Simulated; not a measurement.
## SrNbO3 (Pm-3m): following an unstable mode

Which phase does SrNbO3 (Pm-3m) fall into along its unstable mode, and how much energy does it gain?

Program: an electronic-structure code. Level of theory: DFT PBEsol, scalar-relativistic, plane waves, PAW; PAW set soft_1. Results are calculated unless marked as measured.

### 1. The starting structure

It takes space group Pm-3m (No. 221, cubic). The conventional cell has a = 4.018 Å, b = 4.018 Å, c = 4.018 Å, α = 90.00°, β = 90.00°, γ = 90.00°. Nearest to Sr lie 12 O at 2.84 Å. Nearest to Nb lie 6 O at 2.01 Å. O has 2 Nb at 2.01 Å and 4 Sr at 2.84 Å nearest. Farther neighbours and most contacts between anions are not listed.

### 2. Response at finite wavevector

The cell comes from relaxations at this level that are not shown. Stability and thermal properties need the whole zone. Linear response on a 4×4×4 q mesh gives force constants as far as a supercell of that size would.

The input, input.yaml:

```yaml
crystal:
  lattice:
    - [4.0179897552, 0.0, 0.0]
    - [0.0, 4.0179897552, 0.0]
    - [0.0, 0.0, 4.0179897552]
  atoms:
    - { symbol: Sr, position: [0.5, 0.5, 0.5] }
    - { symbol: Nb, position: [0.0, 0.0, 0.0] }
    - { symbol: O, position: [0.0, 0.5, 0.0] }
    - { symbol: O, position: [0.0, 0.0, 0.5] }
    - { symbol: O, position: [0.5, 0.0, 0.0] }
kpoints:
  mp_grid: { grid: [12, 12, 12] }
hamiltonian:
  xc: pbesol
  pseudopotentials: { kind: paw, paw: { folder: soft_1 }, xc_functional: pbe }
scf:
  occupations: { method: methfessel_paxton, width: 0.2 }
output:
  eigenvalues: true
phonons:
  method: dfpt
  qmesh: [4, 4, 4]
  temperatures: { t_max: 1000, t_step: 50 }
  qpath:
    path:
      - [[0.0, 0.0, 0.0], [0.0, 0.5, 0.0], [0.5, 0.5, 0.0], [0.0, 0.0, 0.0], [0.5, 0.5, 0.5], [0.0, 0.5, 0.0]]
      - [[0.5, 0.5, 0.5], [0.5, 0.5, 0.0]]
    npoints: 10
```

Launch:

```bash
$ dft run input.yaml --threads 4 --pin off --max-ram 10240MiB --backend cpu --events-out ev --progress --plain --runs-dir out
```

Numbers of over 12 decimals in the logs are rounded to 6 here.

What it wrote:

```text
Engine: dft, x86_64-unknown-linux-gnu
Pseudopotentials: kind: paw
Pseudopotential: Sr, paw, valence charge 10, recommended cutoff 420 eV (normal), soft_1/Sr.paw
Pseudopotential: Nb, paw, valence charge 13, recommended cutoff 420 eV (normal), soft_1/Nb.paw
Pseudopotential: O, paw, valence charge 6, recommended cutoff 420 eV (normal), soft_1/O.paw
Functional definition: PBEsol
  exchange = pbesol_x
  correlation = pbesol_c
Crystal: 5 atoms, lattice volume = 64.867 Å³
Basis set: ecut = 420 eV, 1309 PW (Γ), exchange–correlation on 54×54×54 points (8 copies of the dense FFT grid, shifted against one another)
Bands: 26, of which v1, the nominal top of the filled ones, is band 21 counted from 1 (20 counted from 0)
Symmetry: 48 space group operations
k-points: 84 of 1728
Non-local potential: Sr, projectors of the file, l = 0: 3, l = 1: 2, l = 2: 2
Non-local potential: Nb, projectors of the file, l = 0: 3, l = 1: 2, l = 2: 2, l = 3: 1
Non-local potential: O, projectors of the file, l = 0: 2, l = 1: 2, l = 2: 1
PAW form: soft (Blöchl's): semilocal exchange-correlation on the pseudo side does not see the compensation charge
PAW frozen core: Sr, regenerated for the run's functional, and the local potential with it (the file was generated under x = pbe(κ = 0.804, μ = 0.219515), c = pbe(β = 0.066725))
PAW frozen core: Nb, regenerated for the run's functional, and the local potential with it (the file was generated under x = pbe(κ = 0.804, μ = 0.219515), c = pbe(β = 0.066725))
PAW frozen core: O, regenerated for the run's functional, and the local potential with it (the file was generated under x = pbe(κ = 0.804, μ = 0.219515), c = pbe(β = 0.066725))
PAW one-centre angular grid: Sr, 110 points (default); XC on 64 Gauss nodes
PAW one-centre angular grid: Nb, 590 points (default); XC on 64 Gauss nodes
PAW one-centre angular grid: O, 110 points (default); XC on 64 Gauss nodes
Initial density: superposition of atomic densities (chi_scale 0.1, normalization cell, long waves kept (reshape's long-wave potential 0.00 eV rms))
Initial wavefunctions: pseudopotential atomic-orbital guess
Functional: x = pbesol(κ = 0.804, μ = 0.123457), c = pbesol(β = 0.046)
SCF iter   1: F=—  HF=-9677.812092 eV  |F-HF|=—  |Δ(HF+E_count)|=         —  Δρ=5.71e-2  dr2=2.37e0  ethr=3.10e-3  ⟨swp⟩=7.2  Hψ=26855  notcnv=0
automatic band count: the SCF goes on with 31 bands, as 26 were too few: the levels above may hold too much charge
preconditioner: auto → Kerker (q_TF=auto, 2.527 Å⁻¹)  [metal: Δε(μ)=0.063 eV  Ē_g=14.857 eV  σ=0.200 eV  W_gap=0.26  n_scr=18 (ndim 8)  ℏωp=25.7 eV  f_vac=0.000  D(μ)=1.43/eV (n_scr^D=6)]
SCF iter   2: F=—  HF=-9677.450751 eV  |F-HF|=—  |Δ(HF+E_count)|=   3.61e-1  S|Δr|=    0.00e0  Δρ=3.25e-2  dr2=8.62e-1  ethr=3.10e-3  ⟨swp⟩=2.1  Hψ=3968  notcnv=0  defer=151
SCF iter   3: F=—  HF=-9677.223089 eV  |F-HF|=—  |Δ(HF+E_count)|=   2.28e-1  S|Δr|=    0.00e0  Δρ=6.21e-3  dr2=3.49e-2  ethr=2.10e-3  ⟨swp⟩=2.4  Hψ=4675  notcnv=0  defer=153
SCF iter   4: F=—  HF=-9677.217608 eV  |F-HF|=—  |Δ(HF+E_count)|=   5.48e-3  S|Δr|=    0.00e0  Δρ=1.99e-3  dr2=2.75e-3  ethr=8.51e-5  ⟨swp⟩=2.4  Hψ=4294  notcnv=0  defer=149
SCF iter   5: F=—  HF=-9677.217710 eV  |F-HF|=—  |Δ(HF+E_count)|=   1.02e-4  S|Δr|=    0.00e0  Δρ=1.70e-3  dr2=1.35e-3  ethr=6.72e-6  ⟨swp⟩=2.6  Hψ=3879  notcnv=0  defer=149
SCF iter   6: F=—  HF=-9677.217428 eV  |F-HF|=—  |Δ(HF+E_count)|=   2.82e-4  S|Δr|=    0.00e0  Δρ=2.61e-4  dr2=3.32e-5  ethr=3.29e-6  ⟨swp⟩=2.0  Hψ=3302  notcnv=0  defer=149
SCF iter   7: F=—  HF=-9677.217446 eV  |F-HF|=—  |Δ(HF+E_count)|=   1.73e-5  S|Δr|=    0.00e0  Δρ=6.94e-5  dr2=3.61e-6  ethr=8.10e-8  ⟨swp⟩=2.4  Hψ=3690  notcnv=0  defer=149
SCF iter   8: F=—  HF=-9677.217447 eV  |F-HF|=—  |Δ(HF+E_count)|=   1.82e-6  S|Δr|=    0.00e0  Δρ=1.32e-5  dr2=1.33e-7  ethr=8.81e-9  ⟨swp⟩=2.3  Hψ=3681  notcnv=0  defer=151
SCF iter   9: F=—  HF=-9677.217447 eV  |F-HF|=—  |Δ(HF+E_count)|=   9.93e-8  S|Δr|=    0.00e0  Δρ=3.41e-6  dr2=1.22e-8  ethr=3.24e-10  ⟨swp⟩=2.3  Hψ=3701  notcnv=0  defer=151
SCF iter  10: F=—  HF=-9677.217447 eV  |F-HF|=—  |Δ(HF+E_count)|=   4.36e-9  S|Δr|=    0.00e0  Δρ=9.62e-7  dr2=6.29e-10  ethr=2.98e-11  ⟨swp⟩=2.5  Hψ=3709  notcnv=0  defer=151
SCF iter  11: F=-9677.217447 eV  HF=-9677.217447 eV  |F-HF|=7.28e-12  |Δ(HF+E_count)|=  2.35e-10  S|Δr|=    0.00e0  Δρ=1.47e-7  dr2=9.70e-12  ethr=1.00e-12  ⟨swp⟩=12.6  Hψ=16268  notcnv=0
SCF 1 converged in 11 iterations: F = -9677.217447 eV  dr2 = 9.70e-12
  greatest PAW one-centre occupation: 0.998 electrons in one spin orbital (limit 2), on the Nb atom at site 1 (counted from 0), in its partial waves of l = 0
phonons: the bands overlap, so this run is a metal and interpolates without the dipole-dipole term. If the crystal is really an insulator or semiconductor, its LO-TO splitting is missing
NSCF: frozen V_eff on 84 k-points
NSCF: frozen V_eff on 343 k-points
DFPT response loops at q = (0, 0, 0) (fractional): preconditioner auto → Kerker (q_TF=auto, 2.527 Å⁻¹) (partly filled bands, converged f_vac=0.001); β = 1.00, the filter's whole step (`scf.mixing.beta` (0.50) is not read by the response loops under this deck's `scf.mixing.preconditioner`; to damp them name `kerker` or `kerker_dos`, under which they read `scf.mixing.beta`, and type it under 1.00, their step now; both keys bind the ground state too); Broyden in place of MSR1
NSCF: frozen V_eff on 1176 k-points
DFPT response loops at q = (0, 0, 0.25) (fractional): mixed as the last ones told, above
NSCF: frozen V_eff on 686 k-points
DFPT response loops at q = (0, 0, -0.5) (fractional): mixed as the last ones told, above
NSCF: frozen V_eff on 2016 k-points
DFPT response loops at q = (0, 0.25, 0.25) (fractional): mixed as the last ones told, above
NSCF: frozen V_eff on 1176 k-points
DFPT response loops at q = (0, 0.25, -0.5) (fractional): mixed as the last ones told, above
NSCF: frozen V_eff on 686 k-points
DFPT response loops at q = (0, -0.5, -0.5) (fractional): mixed as the last ones told, above
NSCF: frozen V_eff on 3456 k-points
DFPT response loops at q = (0.25, 0.25, 0.25) (fractional): mixed as the last ones told, above
NSCF: frozen V_eff on 2016 k-points
DFPT response loops at q = (0.25, 0.25, -0.5) (fractional): mixed as the last ones told, above
NSCF: frozen V_eff on 1176 k-points
DFPT response loops at q = (0.25, -0.5, -0.5) (fractional): mixed as the last ones told, above
NSCF: frozen V_eff on 686 k-points
DFPT response loops at q = (-0.5, -0.5, -0.5) (fractional): mixed as the last ones told, above
SCF converged after 11 iterations
Stability not checked: this state was not tested for a lower state beside it, because cold or Methfessel-Paxton smearing, or corrected tetrahedra, fill the levels in a way that the test cannot read (fill_not_monotonic; see scf.lower_state_search)
Free energy (F): -9677.217447 eV
Harris-Foulkes:  -9677.217447 eV  (|F-HF|=7.28e-12)
Internal energy: -9677.220363 eV  (E = F + TS)
E sigma→0 (E₀):  -9677.218176 eV
Entropy (-TS):   0.002915 eV (0.583 meV/atom)
Fermi energy:    13.704802 eV
Step filling:    the computed levels leave a gap of 0.0290 eV = 0.1 smearing widths at the electron count; against every level under it full and every level over it empty, smearing changes F+E_penalty+E_count by +0.993 meV and its σ→0 estimate by +0.264 meV
--- Per-component energies (eV) ---
  E_band       = -160.102300
  E_kinetic    = 1114.458775
  E_local      = -2393.558143  (includes V_loc(G=0)·N_el)
  E_nonlocal   = 484.896673
  E_hartree    = 777.597853
  E_xc         = -553.106488
  E_vxc        = -631.133739  (∫ρ·V_xc dr)
  E_paw        = -6135.912442  (= ΣΔE_a)
  E_vpaw       = -289.963817  (= ΣTr[D̂ρ^β])
  E_aug_tail   = 0.002275  (compensation charges beyond the density's cutoff)
  E_ewald      = -2972.027787
  E_core_change = 0.428921  (= ΣΔE_core)
  E_smearing   = 0.002915  (= −TS)
  E_closure    = -0.000000  (closes the sum)
  Σ components = -9677.217447   (vs F -9677.217447, Δ=0.00e0)
--- Band table (eV; the first three rows and the last of 84) ---
  k-point 0: bands = [... 17 lower, 9.5727, 9.5727, 9.5727, 12.3868, 12.3868, 12.3868, 15.2652, 15.2652, ... 6 higher]
  k-point 1: bands = [... 17 lower, 9.3154, 9.5383, 9.5383, 12.4051, 12.5895, 12.5895, 15.3649, 15.3810, ... 6 higher]
  k-point 2: bands = [... 17 lower, 8.7495, 9.4766, 9.4766, 12.4563, 13.1034, 13.1034, 15.6423, 15.6955, ... 6 higher]
  k-point 83: bands = [... 17 lower, 9.9677, 9.9677, 9.9677, 16.3855, 16.3855, 16.3855, 16.5752, 16.5752, ... 6 higher]
--- Phonons (Γ-DFPT): 4 representative perturbations + reference (Σ response iterations 12) ---
  ASR residual: 3.270e-4 → 0.000e0 eV/Å²; symmetrization residual: 3.423e-6 eV/Å²
  ASR residual per site (eV/Å²): 2.67e-4 3.27e-4 2.35e-4 2.35e-4 2.35e-4
  Γ frequencies (cm⁻¹): 0.00 0.00 0.00 88.68 88.68 88.68 290.53 290.53 290.53 360.02 360.02 360.02 618.14 618.14 618.14
--- Phonons (arbitrary-q DFPT): 10 irreducible q on the 4×4×4 mesh ---
  q = [0.0000, 0.0000, 0.0000] (star 1, of the zone-centre solve; hermiticity 2.95e-7, symmetrization 6.43e-14): -0.00 0.00 0.00 88.68 88.68 88.68 290.53 290.53 290.53 360.02 360.02 360.02 618.14 618.14 618.14
  q = [0.0000, 0.0000, 0.2500] (star 6, 9 solved perturbations in 4536 linear systems a pass and spin channel, the states on 588 of 1728 k-point pairs; hermiticity 4.17e-7, symmetrization 6.95e-14): 57.51 57.51 96.28 96.28 105.53 178.79 278.56 278.56 302.54 343.53 343.53 414.64 610.83 610.83 650.58
  q = [0.0000, 0.0000, -0.5000] (star 3, 9 solved perturbations in 2646 linear systems a pass and spin channel, the states on 343 of 1728 k-point pairs; hermiticity 1.95e-7, symmetrization 1.51e-10): 70.51 70.51 110.56 110.56 130.57 226.10 273.13 273.13 311.58 337.32 337.32 458.33 603.19 603.19 635.13
  q = [0.0000, 0.2500, 0.2500] (star 12, 9 solved perturbations in 7686 linear systems a pass and spin channel, the states on 1008 of 1728 k-point pairs; hermiticity 2.50e-7, symmetrization 1.72e-14): 66.66 79.09 102.29 116.96 147.82 197.56 235.06 277.80 317.34 333.47 375.08 411.92 603.39 643.37 656.25
  q = [0.0000, 0.2500, -0.5000] (star 12, 15 solved perturbations on 588 of 1728 k-point pairs; hermiticity 2.45e-7, symmetrization 1.53e-10): 69.41 81.43 106.55 133.18 137.39 200.59 248.18 279.43 304.79 358.71 370.75 442.97 595.54 639.36 678.97
  q = [0.0000, -0.5000, -0.5000] (star 3, 9 solved perturbations in 2646 linear systems a pass and spin channel, the states on 343 of 1728 k-point pairs; hermiticity 3.25e-7, symmetrization 1.58e-10): -95.32 69.59 92.08 92.08 159.85 244.17 244.17 286.28 286.28 403.70 403.70 407.05 587.85 640.41 709.85
  q = [0.2500, 0.2500, 0.2500] (star 8, 4 solved perturbations in 4536 linear systems a pass and spin channel, the states on 1728 of 1728 k-point pairs; hermiticity 1.37e-7, symmetrization 1.48e-13): 81.82 81.82 91.96 147.51 147.51 186.94 227.86 290.93 290.93 366.45 366.45 406.79 642.48 642.48 661.57
  q = [0.2500, 0.2500, -0.5000] (star 12, 9 solved perturbations in 7686 linear systems a pass and spin channel, the states on 1008 of 1728 k-point pairs; hermiticity 1.78e-7, symmetrization 1.53e-10): 81.09 84.73 97.80 134.21 135.75 158.93 238.02 291.10 306.10 372.64 375.91 430.41 645.00 652.79 702.85
  q = [0.2500, -0.5000, -0.5000] (star 6, 9 solved perturbations in 4536 linear systems a pass and spin channel, the states on 588 of 1728 k-point pairs; hermiticity 2.48e-7, symmetrization 1.56e-10): -94.50 84.93 94.78 94.78 138.01 138.01 248.81 311.95 311.95 400.86 400.86 402.01 659.27 673.40 739.05
  q = [-0.5000, -0.5000, -0.5000] (star 1, 4 solved perturbations in 931 linear systems a pass and spin channel, the states on 343 of 1728 k-point pairs; hermiticity 9.55e-9, symmetrization 1.72e-10): -92.04 -92.04 -92.04 97.48 97.48 97.48 319.82 319.82 319.82 396.89 396.89 396.89 691.65 691.65 771.79
  sum rule: each row above includes the acoustic sum rule's correction from the zone centre's row sums; it moved no ω² by more than (2.00 cm⁻¹)²
  mesh force constants: q→R imaginary residual 1.03e-18; ASR residual 3.270e-4 → 0.000e0 eV/Å²; symmetrization residual 2.487e-14 eV/Å²
  interpolated dispersion: 62 rows × 15 modes
  density of states and harmonic sums: on the 16×16×16 q-mesh, interpolated from the force constants of a 4×4×4 supercell (no non-analytic term)
  largest difference from the sums on the solved wave vectors: F 1.22e-2 eV, S 1.31e-5 and C_V 5.16e-6 eV/K
  zero-point energy: 0.285386 eV/cell   skipped modes (ω ≤ 0): 54, of them read as no rigid motion or as one in doubt: 51 (2.227e-1 modes/cell left out, lowest -95.32 cm⁻¹)   left out of the sums: 1.49e-2 of the cell's modes: C_V's classical limit lies that fraction below 3 k_B per atom; for a crystal, a wire or a layer, F and S can be off by more, and a phonons.interpolated_qmesh denser along its periods is the remedy for the sampling
```

Elapsed: 15 min, on 4 threads of Intel Xeon 6975P-C (Granite Rapids), shared host; peak memory 5.9 GiB.

Numbers from this step:

- volume per atom: 12.97 Å³
- gap on the k-mesh: 0 eV
- sum-rule residual before enforcement: 3.27e-4 eV/Å²
- lowest frequency on the path: -95.32 cm⁻¹
- point group: m-3m
- highest frequency on the path or at a solved wavevector: 771.8 cm⁻¹
- highest optical mode at the zone centre (no LO-TO term): 618.1 cm⁻¹
- lowest optical zone-centre mode: 88.68 cm⁻¹
- lowest mode on the q mesh (acoustic modes at Γ apart): -95.32 cm⁻¹

Frequencies (cm⁻¹) solved at each irreducible wavevector; negative means imaginary. Frequencies by wavevector, by row:

```
q in reciprocal lattice units  star  mode 1  mode 2  mode 3  mode 4  mode 13  mode 14  mode 15
                        0 0 0     1       0       0       0    88.7    618.1    618.1    618.1
                     0 0 0.25     6    57.5    57.5    96.3    96.3    610.8    610.8    650.6
                     0 0 -0.5     3    70.5    70.5   110.6   110.6    603.2    603.2    635.1
                  0 0.25 0.25    12    66.7    79.1   102.3     117    603.4    643.4    656.2
                  0 0.25 -0.5    12    69.4    81.4   106.5   133.2    595.5    639.4      679
                  0 -0.5 -0.5     3   -95.3    69.6    92.1    92.1    587.9    640.4    709.9
               0.25 0.25 0.25     8    81.8    81.8      92   147.5    642.5    642.5    661.6
               0.25 0.25 -0.5    12    81.1    84.7    97.8   134.2      645    652.8    702.9
               0.25 -0.5 -0.5     6   -94.5    84.9    94.8    94.8    659.3    673.4      739
               -0.5 -0.5 -0.5     1     -92     -92     -92    97.5    691.6    691.6    771.8
```

Interpolated from a 4×4×4 q mesh. The phonon branches at the labelled points (cm⁻¹):

```
    point  branch 1  branch 2  branch 3  branch 4  branch 12  branch 13  branch 14  branch 15
        Γ         0         0         0        89        360        618        618        618
  halfway        58        58        96        96        415        611        611        651
        X        70        70       111       111        458        603        603        635
  halfway        69        81       106       133        443        596        639        679
        M       -95        70        92        92        407        588        640        710
  halfway        67        79       102       117        412        603        643        656
        Γ         0         0         0        89        360        618        618        618
  halfway        82        82        92       148        407        642        642        662
        R       -92       -92       -92        98        397        692        692        772
  halfway        81        85        98       134        430        645        653        703
        X        70        70       111       111        458        603        603        635
jump to R       -92       -92       -92        98        397        692        692        772
  halfway       -94        85        95        95        402        659        673        739
        M       -95        70        92        92        407        588        640        710
```

Symmetry leaves 10 wavevectors to solve. The lowest mode among them, the acoustic zeros apart, lies at q = (0, -0.5, -0.5) and is imaginary, 95.3i cm⁻¹, so the energy falls along it.

### 3. The mode frozen in, largest atomic shift 0 Å

The mode followed lies at q = (-0.5, -0.5, -0.5) with frequency 92.0i cm⁻¹ and is 3-fold degenerate, one of the unstable modes though not the softest. At small amplitude the distorted cell has space group no. 140 by a symmetry search on the positions. The undistorted cell that holds it gives the zero of energy on the same k mesh.

System of this step: SrNbO3. Symmetry: Pm-3m, No. 221, cubic system. Conventional cell: a = 4.018 Å, b = 4.018 Å, c = 4.018 Å, α = 90.00°, β = 90.00°, γ = 90.00°. Nearest to Sr lie 12 O at 2.84 Å. Nb has 6 O at 2.01 Å nearest. O has 2 Nb at 2.01 Å and 4 Sr at 2.84 Å nearest. Farther neighbours and most contacts between anions are not listed.

The input, input.yaml:

```yaml
crystal:
  lattice:
    - [4.0179897552, 4.0179897552, 0.0]
    - [4.0179897552, 0.0, 4.0179897552]
    - [4.0179897552, 0.0, -4.0179897552]
  atoms:
    - { symbol: Sr, position: [0.5, 0.25, 0.75] }
    - { symbol: Sr, position: [0.5, 0.75, 0.25] }
    - { symbol: Nb, position: [0.0, 0.0, 0.0] }
    - { symbol: Nb, position: [0.0, 0.5, 0.5] }
    - { symbol: O, position: [0.5, 0.75, 0.75] }
    - { symbol: O, position: [0.5, 0.25, 0.25] }
    - { symbol: O, position: [0.0, 0.25, 0.75] }
    - { symbol: O, position: [0.0, 0.75, 0.25] }
    - { symbol: O, position: [0.0, 0.75, 0.75] }
    - { symbol: O, position: [0.0, 0.25, 0.25] }
kpoints:
  mp_grid: { grid: [10, 10, 10] }
hamiltonian:
  xc: pbesol
  pseudopotentials: { kind: paw, paw: { folder: soft_1 }, xc_functional: pbe }
scf:
  occupations: { method: methfessel_paxton, width: 0.2 }
output:
  forces: true
  stress: true
  eigenvalues: true
```

What it wrote:

```text
[...]
Crystal: 10 atoms, lattice volume = 129.735 Å³
Basis set: ecut = 420 eV, 2637 PW (Γ), exchange–correlation on 80×80×80 points (8 copies of the dense FFT grid, shifted against one another)
Bands: 51, of which v1, the nominal top of the filled ones, is band 41 counted from 1 (40 counted from 0)
Symmetry: 96 space group operations
[...]
k-points: 47 of 1000
[...]
k-point 0: bands = [... 37 lower, 9.9691, 9.9691, 9.9691, 12.3860, 12.3860, 12.3860, 15.2658, 15.2658, ... 6 higher]
  k-point 1: bands = [... 37 lower, 9.8993, 9.8993, 9.9384, 12.5156, 12.5484, 12.5484, 15.3857, 15.3857, ... 6 higher]
  k-point 2: bands = [... 37 lower, 9.7144, 9.7144, 9.8493, 12.8625, 12.9430, 12.9430, 15.7297, 15.7297, ... 6 higher]
  k-point 46: bands = [... 37 lower, 9.1017, 9.1190, 9.5679, 13.5754, 14.3130, 15.1074, 15.1200, 15.2327, ... 6 higher]
[key lines of the parts left out:]
SCF converged after 8 iterations
Free energy (F): -19354.427831 eV
Fermi energy:    13.646529 eV
P = ⅓ Tr σ = 0.0218 GPa (0.218 kbar)
```

The job ended after 2.6 s (4 threads; peak memory 0.65 GiB).

This step gave:

```
pressure                         : 0.02185 GPa
energy from the undistorted cell : 0 meV/atom
```

The run ends at a pressure of 0.02 GPa.

(Part 1 of 3 ends here.)

[Logs are printed without paths, hosts, clocks, repeated set-up lines and the standing remarks that a program may print on its own settings, such as how far it seeks lower states.]

[Hosts, paths, dates, database ids (printed as entryN), source tags and the programs' standing remarks are cut or masked in the printed files.]
